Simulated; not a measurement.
# Band gap of Te2Mo (2H monolayer) from density functionals to GW

Wanted: a ladder of band gaps for Te2Mo (2H monolayer), cheapest first.

Program: an electronic-structure code. Level of theory: density functionals, hybrids and G0W0, plane waves, PAW. Results are calculated unless marked as measured.

**Experimental background.**

- Gap 1.352 ± 0.003 eV: free-particle direct gap at K; magneto-absorption of Rydberg excitons; 4 K; monolayer (exfoliated monolayer encapsulated in hBN; kappa assumed 4.4) (“Revealing exciton masses and dielectric properties of monolayer semiconductors with high magnetic fields”, 2019, pmc:6744484).

- Gap 1.175 eV: optical gap, A:1s exciton energy at zero field; optical transmission; 4 K; monolayer (exfoliated monolayer encapsulated in hBN) (“Revealing exciton masses and dielectric properties of monolayer semiconductors with high magnetic fields”, 2019, pmc:6744484).

- Gap 1.9 eV: quasiparticle gap from dI/dV spectrum; scanning tunneling spectroscopy; 9 K; monolayer (MBE-grown monolayer on HOPG, 1H domain) on HOPG (“Electronic Janus lattice and kagome-like bands in coloring-triangular MoTe2 monolayers”, 2023, pmc:10562484).

- Gap 1.1 eV: direct optical gap (A exciton) from PL; photoluminescence; 300 K; monolayer (exfoliated monolayer on 90 nm SiO2/Si) on SiO2/Si (“Direct versus indirect band gap emission and exciton-exciton annihilation in atomically thin molybdenum ditelluride (MoTe2)”, 2016, arxiv:1602.03071).

This is a report of a sequence of runs, with most program output left out.

In doubt: masses and optical values from hybrid runs of this build are listed as unsure (step 8), which bears on the screening that GW takes from such a start.

## Step 1: The structure

The cell holds 3 atoms: 1 Mo and 2 Te. Its edges and angles: a = 3.555 Å, b = 3.555 Å, c = 30.400 Å, α = 90.0°, β = 90.0°, γ = 120.0°. Vacuum lies along c.

The structure was relaxed with PBE. The runs that relaxed it are not among those shown. Spin-orbit coupling is left out unless a step names it. The default PAW set here is soft_1. Its files were made with PBE. The Coulomb interaction is cut off across the vacuum.

## Step 2: PBE on the 6×6×1 mesh

Levels along a band path, at the cheap level, show where the edges lie and whether the meshes to come will hold them.

This step: DFT, PBE, plane waves, PAW.

Input file input.yaml:

```yaml
crystal:
  lattice:
    - [3.5551949043, 0.0, 0.0]
    - [-1.7775974521, 3.0788891025, 0.0]
    - [0.0, 0.0, 30.4]
  atoms:
    - { symbol: Mo, position: [0.3333333333, 0.6666666667, 0.5] }
    - { symbol: Te, position: [0.6666666667, 0.3333333333, 0.5594649961] }
    - { symbol: Te, position: [0.6666666667, 0.3333333333, 0.4405350039] }
  periodic: [true, true, false]
kpoints:
  mp_grid: { grid: [6, 6, 1] }
  band_path:
    path:
      - [0, 0, 0]
      - [0.5, 0, 0]
      - [0.3333333333333, 0.3333333333333, 0]
      - [0, 0, 0]
    npoints: 10
hamiltonian:
  xc: pbe
  pseudopotentials: { kind: paw, paw: { folder: "./paw" } }
scf:
  occupations: { method: fermi_dirac, width: 0.02 }
  n_extra_bands: 5
output:
  eigenvalues: true
  forces: true
  stress: true
  write_density: true
  write_potential: true
  elf: true
  volumetric_format: npy
```

Launch:

```bash
$ dft run input.yaml --threads 3 --pin off --max-ram 92160MiB --backend cuda --events-out ev --progress --plain --runs-dir out --devices 1 --max-vram 13GiB
```

Run time: 21 s. Hardware: 1 × NVIDIA H100 80GB HBM3 (shared by 6 runs) with 3 threads of AMD EPYC 7R13 (Zen 3), shared host; peak memory 1 GiB.

This step gave:

```
filled bands                    : 23
gap                             : 1.076 eV
valence top at                  : K
conduction bottom at            : K
least direct gap                : 1.076 eV
cell height                     : 30.40 Å
thickness between outer atoms   : 3.615 Å
ionisation potential (top face) : 4.869 eV
electron affinity (top face)    : 3.793 eV
```

The gap is direct, at (0.333, 0.333, 0.000).

## Step 3: PBE+SOC on the 9×9×1 mesh

The many-body steps leave out spin-orbit coupling, so its effect is taken from a two-component run, with twice the bands.

This step: DFT, PBE with spin-orbit coupling, plane waves, PAW.

input.yaml: that of step 2 with these lines changed.

```diff
@@ -11,3 +11,3 @@
 kpoints:
-  mp_grid: { grid: [6, 6, 1] }
+  mp_grid: { grid: [9, 9, 1] }
   band_path:
@@ -21,6 +21,9 @@
   xc: pbe
-  pseudopotentials: { kind: paw, paw: { folder: "./paw" } }
+  pseudopotentials: { kind: paw_fr, paw: { folder: "./paw" } }
 scf:
   occupations: { method: fermi_dirac, width: 0.02 }
-  n_extra_bands: 5
+  n_extra_bands: 10
+magnetization:
+  noncollinear: true
+  spin_orbit: true
 output:
@@ -29,5 +32 @@
   stress: true
-  write_density: true
-  write_potential: true
-  elf: true
-  volumetric_format: npy
```

Elapsed: 19 s, on 1 × NVIDIA H100 80GB HBM3 (shared by 6 runs) with 3 threads; peak memory 1.4 GiB; 14 s of CPU time.

Numbers from this step:

```yaml
filled_bands: 46
gap: 0.9435 eV
valence_top_at: K
conduction_bottom_at: K
least_direct_gap: 0.9435 eV
cell_height: 30.40 Å
thickness_between_outer_atoms: 3.615 Å
ionisation_potential_top_face: 4.737 eV
electron_affinity_top_face: 3.793 eV
```

The gap stands −0.13 eV against PBE.

## Step 4: r2SCAN on the 9×9×1 mesh

The meta-GGA depends on the orbitals through the kinetic-energy density, which usually opens the gap somewhat.

This step: DFT, r2SCAN, plane waves, PAW.

input.yaml, the sections that differ from step 3:

```yaml
kpoints:
  mp_grid: { grid: [9, 9, 1] }
  band_path:
    path: [[0.0, 0.0, 0.0], [0.5, 0.0, 0.0], [0.3333333333, 0.3333333333, 0.0]]
    npoints: 1
hamiltonian:
  xc: r2scan
  pseudopotentials: { kind: paw, paw: { folder: "./paw" } }
scf:
  occupations: { method: fixed }
  n_extra_bands: 5
# crystal, output: as in step 3
# magnetization: removed
```

The job ended after 23 s (1 × NVIDIA H100 80GB HBM3 (shared by 6 runs) with 3 threads; peak memory 1.4 GiB; 6.6 s of CPU time).

Numbers from this step:

```
gap                             : 1.153 eV
valence top at                  : K
conduction bottom at            : K
least direct gap                : 1.153 eV
ionisation potential (top face) : 5.015 eV
electron affinity (top face)    : 3.861 eV
```

The gap stands +0.08 eV against PBE.

## Step 5: HSE06 on the 6×6×1 mesh

The screened hybrid is the usual rung above semilocal functionals: a quarter of exact exchange, cut off beyond a few ångström.

This step: DFT, HSE06, plane waves, PAW.

input.yaml: that of step 4 with these lines changed.

```diff
@@ -11,3 +11,3 @@
 kpoints:
-  mp_grid: { grid: [9, 9, 1] }
+  mp_grid: { grid: [6, 6, 1] }
   band_path:
@@ -16,3 +16,3 @@
 hamiltonian:
-  xc: r2scan
+  xc: hse06
   pseudopotentials: { kind: paw, paw: { folder: "./paw" } }
@@ -21,5 +21,4 @@
   n_extra_bands: 5
+  convergence: { dr2_threshold: 1.0e-10 }
 output:
   eigenvalues: true
-  forces: true
-  stress: true
```

Elapsed: 33 s, on 1 × NVIDIA H100 80GB HBM3 (shared by 6 runs) with 3 threads; peak memory 1.5 GiB; 22 s of CPU time.

This step gave:

| Item | Value |
| --- | --- |
| gap | 1.493 eV |
| valence top at | K |
| conduction bottom at | K |
| least direct gap | 1.493 eV |
| ionisation potential (top face) | 5.196 eV |
| electron affinity (top face) | 3.703 eV |

The gap stands +0.42 eV against PBE.

## Step 6: PBE0 on the 6×6×1 mesh

PBE0 keeps its quarter of exact exchange at all distances, which suits crystals with ε∞ near 4 best.

This step: DFT, PBE0, plane waves, PAW.

input.yaml: that of step 5 with these lines changed.

```diff
@@ -16,3 +16,3 @@
 hamiltonian:
-  xc: hse06
+  xc: pbe0
   pseudopotentials: { kind: paw, paw: { folder: "./paw" } }
@@ -21,3 +21,2 @@
   n_extra_bands: 5
-  convergence: { dr2_threshold: 1.0e-10 }
 output:
```

Run time: 60 s. Hardware: 1 × NVIDIA H100 80GB HBM3 (shared by 6 runs) with 3 threads; peak memory 1.6 GiB; 27 s of CPU time.

This step gave:

| Quantity | Value |
| --- | --- |
| gap | 2.146 eV |
| valence top at | K |
| conduction bottom at | K |
| least direct gap | 2.146 eV |
| ionisation potential (top face) | 5.528 eV |
| electron affinity (top face) | 3.382 eV |

The gap stands +1.07 eV against PBE.

## Step 7: G0W0@PBE, 9×9×1 mesh, 871 empty bands, screening to 110 eV

G0W0 replaces the xc potential by the self-energy, built once from these orbitals. Only a window of levels is corrected, while the sums run over the empty bands that the input names.

This step: G0W0 on PBE, plane waves, PAW.

Input file input.yaml:

```yaml
crystal:
  lattice:
    - [3.5551949043, 0.0, 0.0]
    - [-1.7775974521, 3.0788891025, 0.0]
    - [0.0, 0.0, 30.4]
  atoms:
    - { symbol: Mo, position: [0.3333333333, 0.6666666667, 0.5] }
    - { symbol: Te, position: [0.6666666667, 0.3333333333, 0.5594649961] }
    - { symbol: Te, position: [0.6666666667, 0.3333333333, 0.4405350039] }
  periodic: [true, true, false]
kpoints:
  mp_grid: { grid: [9, 9, 1] }
hamiltonian:
  xc: pbe
  pseudopotentials: { kind: paw, paw: { folder: "./paw" } }
scf:
  occupations: { method: fixed }
  convergence: { dr2_threshold: 1.0e-10 }
gw:
  n_empty_bands: 871
  ecut_chi: 110.0
  qp_bands: [v2, c2]
  qp_kpoints: band_edges
  screening: { model: contour_deformation }
```

It took 2.5 min on 1 × NVIDIA H100 80GB HBM3 (shared by 6 runs) with 3 threads; peak memory 4.2 GiB.

Numbers from this step:

- bands summed: 894
- plane waves in the screening matrix: 777
- G0W0 gap on the mesh: 1.603 eV
- k of the valence top: 0.3333, 0.3333, 0
- k of the conduction bottom: 0.3333, 0.3333, 0
- starting gap on the mesh: 1.077 eV
- least direct G0W0 gap on the computed points: 1.603 eV

The gap on the mesh goes from 1.08 eV to 1.60 eV, a correction of +0.53 eV. Between the two edge states, bare exchange in place of the xc potential would open the gap by 4.30 eV, and correlation takes back 3.78 eV.

## Step 8: G0W0@HSE06, 9×9×1 mesh, 405 empty bands, screening to 66 eV

The same correction from a different start measures what one shot leaves open. Bands and cutoff are not those of the step before, so part of the change comes from them.

This step: G0W0 on HSE06, plane waves, PAW.

input.yaml: that of step 7 with these lines changed.

```diff
@@ -13,3 +13,3 @@
 hamiltonian:
-  xc: pbe
+  xc: hse06
   pseudopotentials: { kind: paw, paw: { folder: "./paw" } }
@@ -17,6 +17,5 @@
   occupations: { method: fixed }
-  convergence: { dr2_threshold: 1.0e-10 }
 gw:
-  n_empty_bands: 871
-  ecut_chi: 110.0
+  n_empty_bands: 405
+  ecut_chi: 66.0
   qp_bands: [v2, c2]
```

Run time: 4 min. Hardware: 1 × NVIDIA H100 80GB HBM3 (shared by 6 runs) with 3 threads; peak memory 2.9 GiB; 3.7 min of CPU time.

This step gave:

* bands summed: 428
* plane waves in the screening matrix: 419
* G0W0 gap on the mesh: 1.800 eV
* k of the valence top: 0.3333, 0.3333, 0
* k of the conduction bottom: 0.3333, 0.3333, 0
* starting gap on the mesh: 1.489 eV
* least direct G0W0 gap on the computed points: 1.800 eV

Against the run with 9×9×1 mesh, 871 empty bands, screening to 110 eV on PBE, the gap moves by +0.20 eV, while the start moved by +0.41 eV.

## Step 9: The ladder

Times are wall times on 1 × NVIDIA H100 80GB HBM3 (shared by 6 runs) with 3 threads of AMD EPYC 7R13 (Zen 3), shared host. The host was busy with other work, so they are no guide to cost. G0W0 rows are gaps on the mesh, lowered by the amount that the mesh misses the start's edges, a rough step that assumes the same correction there, and left as they are where G0W0 moved an edge. Each GW time includes its own self-consistent start, and the row with a band path holds that path's cost.

```csv
level,mesh,"empty bands, cutoff",gap (eV),least direct gap (eV),time
PBE,6×6×1,-,1.08,1.08,21 s
PBE+SOC,9×9×1,-,0.94,0.94,19 s
r2SCAN,9×9×1,-,1.15,1.15,23 s
HSE06,6×6×1,-,1.49,1.49,33 s
PBE0,6×6×1,-,2.15,2.15,60 s
G0W0@PBE,9×9×1,"871, 110 eV",1.60,-,2.5 min
G0W0@HSE06,9×9×1,"405, 66 eV",1.80,-,4 min
```

## Step 10: Results

| Quantity | Value |
| --- | --- |
| PBE | 1.08 eV |
| PBE+SOC | 0.94 eV |
| r2SCAN | 1.15 eV |
| HSE06 | 1.49 eV |
| PBE0 | 2.15 eV |
| G0W0@PBE | 1.60 eV (894 bands) |
| G0W0@HSE06 | 1.80 eV (428 bands) |
| how G0W0 is read | gap on the mesh, lowered by the amount that the mesh misses the start's edges, a rough step that assumes the same correction there |
| known limits | not at the basis limit; coarse mesh for a sheet; no spin-orbit coupling |

In words: The lowest rung within 0.25 eV of G0W0@PBE is HSE06 (1.49 eV). Of the functionals, HSE06 lies nearest G0W0@PBE (−0.11 eV), at 0.22 times its time. The G0W0 values span 0.20 eV over their starting points, which themselves span 0.41 eV; the highest and lowest are at different counts of bands, so the spread is not like for like. PBE0 lies 0.65 eV above HSE06, from the long-range exchange that HSE06 screens away. Spin-orbit coupling changes the PBE gap by −0.13 eV; only rows marked SOC hold it. The G0W0 rows differ in bands and cutoff, so their differences hold a basis part of either sign. Against experiment, by G0W0@PBE: the direct gap of 1.60 eV lies +0.25 eV from the measured 1.352 ± 0.003 eV (electronic, 4 K, encapsulated, 2019); the direct gap of 1.60 eV lies +0.43 eV from the measured 1.175 eV (exciton, 4 K, encapsulated, 2019); the gap of 1.60 eV lies −0.30 eV from the measured 1.9 eV (electronic, 9 K, on HOPG, 2023); the direct gap of 1.60 eV lies +0.50 eV from the measured 1.1 eV (exciton, 300 K, on SiO2/Si, 2016). An exciton line or allowed optical edge lies below the quasiparticle gap by the binding energy; a forbidden edge can push the onset above it. The computed sheet is free-standing; a substrate or cover screens it further and lowers both gap and binding, while the exciton line moves little. The calculation has static nuclei and no excitons; a measured gap holds zero-point and thermal motion, which mostly lowers it. Bands and cutoff are finite, so the gap is not at the basis limit. The miss can reach some tenths of an eV and take either sign; the mesh is an error of its own. The mesh in the plane is coarse for a sheet; gap and any exciton binding can still move on denser ones.

[Paths, hosts, dates, memory and timing lines, banners, echoed tables and standing remarks are left out of the program output.]

[Logs are printed without paths, hosts, clocks, repeated set-up lines and the standing remarks that a program may print on its own settings, such as how far it seeks lower states.]

[Runs of the session that timed out or met a known fault of the program may be left out.]

[Cells called generated may have been cut or substituted from an entry of the Crystallography Open Database or the Materials Project.]

[Hosts, paths, dates, database ids (printed as entryN), source tags and the programs' standing remarks are cut or masked in the printed files.]
